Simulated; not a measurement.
# CdS (Hawleyite) under biaxial strain, [001] free, part 2 of 3

How do the gap, the valleys and the masses of CdS (Hawleyite) change in a film strained to its substrate, grown along [001]? The cell was relaxed beforehand at this level; its volume lies 2.4 % over that of the starting entry.

DFT r2SCAN, scalar-relativistic, plane waves, PAW; PAW set soft_1.

So far, gap on the ground-state mesh (eV): step 2 (tight relaxation) 1.54; step 4 (band edges, strain +0 %) 1.54; step 6 (band edges, strain -0.5 %) 1.53; step 8 (band edges, strain +0.5 %) 1.51; step 10 (band edges, strain -1 %) 1.52.

**11. Cell, strain +1 %**

The cell differs from the one that the last finished run ended in (a 4.168 → 4.147 Å, b 4.168 → 4.147 Å, c 4.116 → 4.199 Å, α 60.4 → 59.6°, β 60.4 → 59.6°, γ 59.2 → 60.8°).

Input file input.yaml:

```yaml
crystal:
  lattice:
    - [0.0, 2.9690087458, 2.8959798652]
    - [2.9690087458, 0.0, 2.8959798652]
    - [2.9690087458, 2.9690087458, 0.0]
  atoms:
    - { symbol: Cd, position: [0.0, 0.0, 0.0] }
    - { symbol: S, position: [0.75, 0.75, 0.75] }
kpoints:
  mp_grid: { grid: [6, 6, 6] }
hamiltonian:
  xc: r2scan
  pseudopotentials: { kind: paw, paw: { folder: soft_1 } }
scf:
  occupations: { method: gaussian, width: 0.02 }
output:
  forces: true
  stress: true
  eigenvalues: true
```

Run with:

```bash
> dft run input.yaml --threads 4 --pin off --max-ram 9216MiB --backend cpu --events-out ev --progress --plain --runs-dir out
```

Numbers of over 12 decimals in the logs are rounded to 6 here.

The log of the run:

```text
[...]
Crystal: 2 atoms, lattice volume = 51.056 Å³
Basis set: ecut = 500 eV, 1307 PW (Γ), exchange–correlation on 128×128×128 points (64 copies of the dense FFT grid, shifted against one another)
Bands: 17, of which v1, the nominal top of the filled ones, is band 13 counted from 1 (12 counted from 0)
Symmetry: 8 space group operations
[...]
--- Band table (eV; the first three rows and the last of 30) ---
  k-point 0: bands = [... 9 lower, -1.1729, 6.2235, 6.2235, 6.2950, 7.7722, 13.3075, 13.3075, 13.3090]
  k-point 1: bands = [... 9 lower, -1.1748, 4.8082, 6.0206, 6.0820, 8.9019, 12.8901, 13.5977, 13.6452]
  k-point 2: bands = [... 9 lower, -1.1541, 2.9303, 5.6487, 5.7346, 9.6275, 13.3154, 13.7284, 13.9103]
  k-point 29: bands = [... 9 lower, -0.7119, 2.5021, 4.3632, 4.3632, 10.0831, 10.8254, 16.0455, 17.5636]
[key lines of the parts left out:]
SCF converged after 7 iterations
Free energy (F): -9175.666925 eV
Fermi energy:    7.033603 eV
P = ⅓ Tr σ = -0.3125 GPa (-3.125 kbar)
```

The job ended after 2.1 s (4 threads of Arm Neoverse V1, shared host; peak memory 0.46 GiB; 7.4 s of CPU time).

With a free strain of -1.48 %, built into this cell, the stress on the free axis is gone.

**12. Band edges, strain +1 %**

input.yaml, the sections that differ from step 11:

```yaml
scf:
  occupations: { method: gaussian, width: 0.01 }
  n_extra_bands: 8
output:
  eigenvalues: true
  eigenstates:
    kpoints:
      - [0.0, 0.0, 0.0]
      - [0.0, 0.003780259, 0.003780259]
      - [0.003780259, 0.0, 0.003780259]
      - [0.003687276, 0.003687276, 0.0]
      - [0.002673047, 0.002673047, 0.005346094]
      - [-0.002673047, 0.002673047, 0.0]
      - [0.002607298, 0.005280345, 0.002673047]
      - [-0.002607298, 6.5749e-05, 0.002673047]
      [... 98 more points cut here ...]
checkpoint:
  read: start.run
  write: ck
  compress: false
  write_wavefunctions: false
  write_every: 100000
# crystal, kpoints, hamiltonian: as in step 11
```

The log of the run:

```text
[...]
Crystal: 2 atoms, lattice volume = 51.056 Å³
Basis set: ecut = 500 eV, 1307 PW (Γ), exchange–correlation on 128×128×128 points (64 copies of the dense FFT grid, shifted against one another)
Bands: 21, of which v1, the nominal top of the filled ones, is band 13 counted from 1 (12 counted from 0)
Symmetry: 8 space group operations
[...]
k-points: 30 of 216 (time reversal used)
[...]
--- Band table (eV; the first three rows and the last of 30) ---
  k-point 0: bands = [... 9 lower, -1.1728, 6.2236, 6.2236, 6.2952, 7.7722, 13.3075, 13.3075, 13.3091, ... 4 higher]
  k-point 1: bands = [... 9 lower, -1.1747, 4.8083, 6.0207, 6.0821, 8.9020, 12.8901, 13.5977, 13.6453, ... 4 higher]
  k-point 2: bands = [... 9 lower, -1.1540, 2.9303, 5.6488, 5.7346, 9.6276, 13.3155, 13.7284, 13.9104, ... 4 higher]
  k-point 29: bands = [... 9 lower, -0.7118, 2.5022, 4.3632, 4.3632, 10.0831, 10.8255, 16.0456, 17.5637, ... 4 higher]
[key lines of the parts left out:]
SCF converged after 2 iterations
Free energy (F): -9175.666926 eV
Fermi energy:    7.033681 eV
```

Wall time 5.2 s (4 threads); peak memory 0.44 GiB.

Principal masses from central differences at 0.008 and 0.03 1/Å; none where several bands meet, where no mass tensor could be fitted or where the gap at the point is too small for a parabola; none for the valence maximum, since another band lies close below it and the curvature changes within a few kT or between the two step lengths. Band extrema:

```csv
band,point,k1,k2,k3,valleys in the zone,degeneracy,E - E_VBM (eV),direct gap there (eV),m1 (m_e),m2 (m_e),m3 (m_e),DOS mass of one valley (m_e),conductivity mass (m_e),non-parabolicity (1/eV)
conduction,Γ,0,0,0,1,1,1.477,1.477,0.149,0.151,0.151,0.15,0.15,-
valence,Γ,0,0,0,1,1,0,1.477,-,-,-,-,-,-
```

The gap is 1.477 eV, -60 meV against the first member of the series.

**13. Cell, strain -1.5 %**

The cell differs from the one that the last finished run ended in (a 4.147 → 4.172 Å, b 4.147 → 4.172 Å, c 4.199 → 4.095 Å, α 59.6 → 60.6°, β 59.6 → 60.6°, γ 60.8 → 58.8°).

input.yaml, the sections that differ from step 12:

```yaml
crystal:
  lattice:
    - [0.0, 2.8955184303, 3.0041457801]
    - [2.8955184303, 0.0, 3.0041457801]
    - [2.8955184303, 2.8955184303, 0.0]
  atoms:
    - { symbol: Cd, position: [0.0, 0.0, 0.0] }
    - { symbol: S, position: [0.75, 0.75, 0.75] }
scf:
  occupations: { method: gaussian, width: 0.02 }
output:
  forces: true
  stress: true
  eigenvalues: true
# kpoints, hamiltonian: as in step 12
# checkpoint: removed
```

The log of the run:

```text
[...]
Crystal: 2 atoms, lattice volume = 50.374 Å³
Basis set: ecut = 500 eV, 1283 PW (Γ), exchange–correlation on 128×128×120 points (64 copies of the dense FFT grid, shifted against one another)
Bands: 17, of which v1, the nominal top of the filled ones, is band 13 counted from 1 (12 counted from 0)
Symmetry: 8 space group operations
[...]
--- Band table (eV; the first three rows and the last of 30) ---
  k-point 0: bands = [... 9 lower, -1.0115, 6.3519, 6.4721, 6.4721, 7.9867, 13.4936, 13.4968, 13.4968]
  k-point 1: bands = [... 9 lower, -1.0145, 4.9761, 6.1826, 6.2806, 9.1200, 13.0735, 13.7938, 13.8419]
  k-point 2: bands = [... 9 lower, -0.9858, 3.0643, 5.7950, 5.9306, 9.8357, 13.4933, 13.9471, 14.1199]
  k-point 29: bands = [... 9 lower, -0.6246, 2.3827, 4.6681, 4.6681, 10.4063, 11.3889, 15.8530, 17.9419]
[key lines of the parts left out:]
SCF converged after 7 iterations
Free energy (F): -9175.664934 eV
Fermi energy:    7.229481 eV
P = ⅓ Tr σ = 0.4858 GPa (4.858 kbar)
```

Elapsed: 2.3 s, on 4 threads; peak memory 0.45 GiB.

With a free strain of +2.20 %, built into this cell, the stress on the free axis is gone.

**14. Band edges, strain -1.5 %**

input.yaml, the sections that differ from step 13:

```yaml
scf:
  occupations: { method: gaussian, width: 0.01 }
  n_extra_bands: 8
output:
  eigenvalues: true
  eigenstates:
    kpoints:
      - [0.0, 0.0, 0.0]
      - [0.0, 0.003686689, 0.003686689]
      - [0.003686689, 0.0, 0.003686689]
      - [0.003824997, 0.003824997, 0.0]
      - [0.002606882, 0.002606882, 0.005213765]
      - [-0.002606882, 0.002606882, 0.0]
      - [0.002704681, 0.005311564, 0.002606882]
      - [-0.002704681, -9.7799e-05, 0.002606882]
      [... 98 more points cut here ...]
checkpoint:
  read: start.run
  write: ck
  compress: false
  write_wavefunctions: false
  write_every: 100000
# crystal, kpoints, hamiltonian: as in step 13
```

The log of the run:

```text
[...]
Crystal: 2 atoms, lattice volume = 50.374 Å³
Basis set: ecut = 500 eV, 1283 PW (Γ), exchange–correlation on 128×128×120 points (64 copies of the dense FFT grid, shifted against one another)
Bands: 21, of which v1, the nominal top of the filled ones, is band 13 counted from 1 (12 counted from 0)
Symmetry: 8 space group operations
[...]
k-points: 30 of 216 (time reversal used)
[...]
--- Band table (eV; the first three rows and the last of 30) ---
  k-point 0: bands = [... 9 lower, -1.0114, 6.3520, 6.4722, 6.4722, 7.9867, 13.4936, 13.4969, 13.4969, ... 4 higher]
  k-point 1: bands = [... 9 lower, -1.0144, 4.9762, 6.1827, 6.2807, 9.1201, 13.0736, 13.7939, 13.8419, ... 4 higher]
  k-point 2: bands = [... 9 lower, -0.9857, 3.0644, 5.7951, 5.9307, 9.8358, 13.4934, 13.9472, 14.1199, ... 4 higher]
  k-point 29: bands = [... 9 lower, -0.6245, 2.3828, 4.6681, 4.6681, 10.4063, 11.3889, 15.8531, 17.9420, ... 4 higher]
[key lines of the parts left out:]
SCF converged after 2 iterations
Free energy (F): -9175.664934 eV
Fermi energy:    7.229488 eV
```

The job ended after 5.3 s (4 threads; peak memory 0.43 GiB; 20 s of CPU time).

Principal masses from central differences at 0.008 and 0.03 1/Å; none where several bands meet, where no mass tensor could be fitted or where the gap at the point is too small for a parabola. Band extrema:

```csv
band,point,k1,k2,k3,valleys in the zone,degeneracy,E - E_VBM (eV),direct gap there (eV),m1 (m_e),m2 (m_e),m3 (m_e),DOS mass of one valley (m_e),conductivity mass (m_e),non-parabolicity (1/eV)
conduction,Γ,0,0,0,1,1,1.515,1.515,0.151,0.151,0.154,0.152,0.152,-
valence,Γ,0,0,0,1,2,0,1.515,-,-,-,-,-,-
```

The gap is 1.515 eV, -22 meV against the first member of the series.

**15. Cell, strain +1.5 %**

The cell differs from the one that the last finished run ended in (a 4.172 → 4.142 Å, b 4.172 → 4.142 Å, c 4.095 → 4.220 Å, α 60.6 → 59.4°, β 60.6 → 59.4°, γ 58.8 → 61.2°).

input.yaml, the sections that differ from step 14:

```yaml
crystal:
  lattice:
    - [0.0, 2.9837068089, 2.8727503184]
    - [2.9837068089, 0.0, 2.8727503184]
    - [2.9837068089, 2.9837068089, 0.0]
  atoms:
    - { symbol: Cd, position: [0.0, 0.0, 0.0] }
    - { symbol: S, position: [0.75, 0.75, 0.75] }
scf:
  occupations: { method: gaussian, width: 0.02 }
output:
  forces: true
  stress: true
  eigenvalues: true
# kpoints, hamiltonian: as in step 14
# checkpoint: removed
```

The log of the run:

```text
[...]
Crystal: 2 atoms, lattice volume = 51.149 Å³
Basis set: ecut = 500 eV, 1307 PW (Γ), exchange–correlation on 128×128×128 points (64 copies of the dense FFT grid, shifted against one another)
Bands: 17, of which v1, the nominal top of the filled ones, is band 13 counted from 1 (12 counted from 0)
Symmetry: 8 space group operations
[...]
--- Band table (eV; the first three rows and the last of 30) ---
  k-point 0: bands = [... 9 lower, -1.1931, 6.1856, 6.1856, 6.2917, 7.7408, 13.2870, 13.2870, 13.2893]
  k-point 1: bands = [... 9 lower, -1.1956, 4.7839, 5.9804, 6.0723, 8.8712, 12.8578, 13.5645, 13.6407]
  k-point 2: bands = [... 9 lower, -1.1706, 2.9133, 5.6040, 5.7329, 9.5946, 13.2681, 13.6633, 13.9524]
  k-point 29: bands = [... 9 lower, -0.7194, 2.5377, 4.3122, 4.3122, 10.0338, 10.7211, 16.1030, 17.5036]
[key lines of the parts left out:]
SCF converged after 7 iterations
Free energy (F): -9175.665189 eV
Fermi energy:    7.016229 eV
P = ⅓ Tr σ = -0.4430 GPa (-4.430 kbar)
```

It took 2 s on 4 threads; peak memory 0.46 GiB; 7.3 s of CPU time.

With a free strain of -2.27 %, built into this cell, the stress on the free axis is gone.

**16. Band edges, strain +1.5 %**

input.yaml, the sections that differ from step 15:

```yaml
scf:
  occupations: { method: gaussian, width: 0.01 }
  n_extra_bands: 8
output:
  eigenvalues: true
  eigenstates:
    kpoints:
      - [0.0, 0.0, 0.0]
      - [0.0, 0.003798973, 0.003798973]
      - [0.003798973, 0.0, 0.003798973]
      - [0.003657699, 0.003657699, 0.0]
      - [0.00268628, 0.00268628, 0.00537256]
      - [-0.00268628, 0.00268628, 0.0]
      - [0.002586384, 0.005272664, 0.00268628]
      - [-0.002586384, 9.9896e-05, 0.00268628]
      [... 98 more points cut here ...]
checkpoint:
  read: start.run
  write: ck
  compress: false
  write_wavefunctions: false
  write_every: 100000
# crystal, kpoints, hamiltonian: as in step 15
```

The log of the run:

```text
[...]
Crystal: 2 atoms, lattice volume = 51.149 Å³
Basis set: ecut = 500 eV, 1307 PW (Γ), exchange–correlation on 128×128×128 points (64 copies of the dense FFT grid, shifted against one another)
Bands: 21, of which v1, the nominal top of the filled ones, is band 13 counted from 1 (12 counted from 0)
Symmetry: 8 space group operations
[...]
k-points: 30 of 216 (time reversal used)
[...]
--- Band table (eV; the first three rows and the last of 30) ---
  k-point 0: bands = [... 9 lower, -1.1930, 6.1857, 6.1857, 6.2918, 7.7408, 13.2871, 13.2871, 13.2894, ... 4 higher]
  k-point 1: bands = [... 9 lower, -1.1955, 4.7840, 5.9805, 6.0724, 8.8713, 12.8579, 13.5645, 13.6407, ... 4 higher]
  k-point 2: bands = [... 9 lower, -1.1705, 2.9133, 5.6041, 5.7330, 9.5947, 13.2682, 13.6634, 13.9525, ... 4 higher]
  k-point 29: bands = [... 9 lower, -0.7193, 2.5378, 4.3123, 4.3123, 10.0338, 10.7211, 16.1031, 17.5036, ... 4 higher]
[key lines of the parts left out:]
SCF converged after 2 iterations
Free energy (F): -9175.665189 eV
Fermi energy:    7.016306 eV
```

It took 5.2 s on 4 threads; peak memory 0.44 GiB; 20 s of CPU time.

Principal masses from central differences at 0.008 and 0.03 1/Å; none where several bands meet, where no mass tensor could be fitted or where the gap at the point is too small for a parabola; none for the valence maximum, since another band lies close below it and the curvature changes within a few kT or between the two step lengths. Band extrema:

```csv
band,point,k1,k2,k3,valleys in the zone,degeneracy,E - E_VBM (eV),direct gap there (eV),m1 (m_e),m2 (m_e),m3 (m_e),DOS mass of one valley (m_e),conductivity mass (m_e),non-parabolicity (1/eV)
conduction,Γ,0,0,0,1,1,1.449,1.449,0.148,0.151,0.151,0.15,0.15,-
valence,Γ,0,0,0,1,1,0,1.449,-,-,-,-,-,-
```

The gap is 1.449 eV, -88 meV against the first member of the series.

**17. Cell, strain -2 %**

The cell differs from the one that the last finished run ended in (a 4.142 → 4.177 Å, b 4.142 → 4.177 Å, c 4.220 → 4.074 Å, α 59.4 → 60.8°, β 59.4 → 60.8°, γ 61.2 → 58.4°).

input.yaml, the sections that differ from step 16:

```yaml
crystal:
  lattice:
    - [0.0, 2.8808203672, 3.0248637722]
    - [2.8808203672, 0.0, 3.0248637722]
    - [2.8808203672, 2.8808203672, 0.0]
  atoms:
    - { symbol: Cd, position: [0.0, 0.0, 0.0] }
    - { symbol: S, position: [0.75, 0.75, 0.75] }
scf:
  occupations: { method: gaussian, width: 0.02 }
output:
  forces: true
  stress: true
  eigenvalues: true
# kpoints, hamiltonian: as in step 16
# checkpoint: removed
```

The log of the run:

```text
[...]
Crystal: 2 atoms, lattice volume = 50.207 Å³
Basis set: ecut = 500 eV, 1283 PW (Γ), exchange–correlation on 128×128×120 points (64 copies of the dense FFT grid, shifted against one another)
Bands: 17, of which v1, the nominal top of the filled ones, is band 13 counted from 1 (12 counted from 0)
Symmetry: 8 space group operations
[...]
--- Band table (eV; the first three rows and the last of 30) ---
  k-point 0: bands = [... 9 lower, -0.9709, 6.3675, 6.5307, 6.5307, 8.0372, 13.5437, 13.5484, 13.5484]
  k-point 1: bands = [... 9 lower, -0.9748, 5.0156, 6.2100, 6.3416, 9.1724, 13.1104, 13.8457, 13.9030]
  k-point 2: bands = [... 9 lower, -0.9408, 3.0985, 5.8143, 5.9962, 9.8819, 13.5064, 14.0065, 14.2090]
  k-point 29: bands = [... 9 lower, -0.6007, 2.3670, 4.7374, 4.7374, 10.4835, 11.5077, 15.8276, 18.0286]
[key lines of the parts left out:]
SCF converged after 7 iterations
Free energy (F): -9175.662185 eV
Fermi energy:    7.284038 eV
P = ⅓ Tr σ = 0.6639 GPa (6.639 kbar)
```

Wall time 2.3 s (4 threads); peak memory 0.45 GiB.

With a free strain of +2.90 %, built into this cell, the stress on the free axis is gone.

**18. Band edges, strain -2 %**

input.yaml, the sections that differ from step 17:

```yaml
scf:
  occupations: { method: gaussian, width: 0.01 }
  n_extra_bands: 8
output:
  eigenvalues: true
  eigenstates:
    kpoints:
      - [0.0, 0.0, 0.0]
      - [0.0, 0.003667974, 0.003667974]
      - [0.003667974, 0.0, 0.003667974]
      - [0.003851376, 0.003851376, 0.0]
      - [0.00259365, 0.00259365, 0.005187299]
      - [-0.00259365, 0.00259365, 0.0]
      - [0.002723334, 0.005316984, 0.00259365]
      - [-0.002723334, -0.000129685, 0.00259365]
      [... 98 more points cut here ...]
checkpoint:
  read: start.run
  write: ck
  compress: false
  write_wavefunctions: false
  write_every: 100000
# crystal, kpoints, hamiltonian: as in step 17
```

The log of the run:

```text
[...]
Crystal: 2 atoms, lattice volume = 50.207 Å³
Basis set: ecut = 500 eV, 1283 PW (Γ), exchange–correlation on 128×128×120 points (64 copies of the dense FFT grid, shifted against one another)
Bands: 21, of which v1, the nominal top of the filled ones, is band 13 counted from 1 (12 counted from 0)
Symmetry: 8 space group operations
[...]
k-points: 30 of 216 (time reversal used)
[...]
--- Band table (eV; the first three rows and the last of 30) ---
  k-point 0: bands = [... 9 lower, -0.9708, 6.3676, 6.5308, 6.5308, 8.0372, 13.5438, 13.5484, 13.5484, ... 4 higher]
  k-point 1: bands = [... 9 lower, -0.9747, 5.0157, 6.2101, 6.3417, 9.1724, 13.1104, 13.8457, 13.9031, ... 4 higher]
  k-point 2: bands = [... 9 lower, -0.9407, 3.0985, 5.8144, 5.9963, 9.8820, 13.5064, 14.0066, 14.2090, ... 4 higher]
  k-point 29: bands = [... 9 lower, -0.6005, 2.3670, 4.7375, 4.7375, 10.4835, 11.5078, 15.8277, 18.0286, ... 4 higher]
[key lines of the parts left out:]
SCF converged after 2 iterations
Free energy (F): -9175.662185 eV
Fermi energy:    7.284042 eV
```

The job ended after 5.4 s (4 threads; peak memory 0.43 GiB).

Principal masses from central differences at 0.008 and 0.03 1/Å; none where several bands meet, where no mass tensor could be fitted or where the gap at the point is too small for a parabola. Band extrema:

```csv
band,point,k1,k2,k3,valleys in the zone,degeneracy,E - E_VBM (eV),direct gap there (eV),m1 (m_e),m2 (m_e),m3 (m_e),DOS mass of one valley (m_e),conductivity mass (m_e),non-parabolicity (1/eV)
conduction,Γ,0,0,0,1,1,1.506,1.506,0.151,0.151,0.155,0.152,0.152,-
valence,Γ,0,0,0,1,2,0,1.506,-,-,-,-,-,-
```

The gap is 1.506 eV, -30 meV against the first member of the series.

(Part 2 of 3 ends here.)

[Launcher and loader lines and one remark on files are left out of these logs.]

[Logs are printed without paths, hosts, clocks, repeated set-up lines and the standing remarks that a program may print on its own settings, such as how far it seeks lower states.]

[Hosts, paths, dates, database ids (printed as entryN), source tags and the programs' standing remarks are cut or masked in the printed files.]
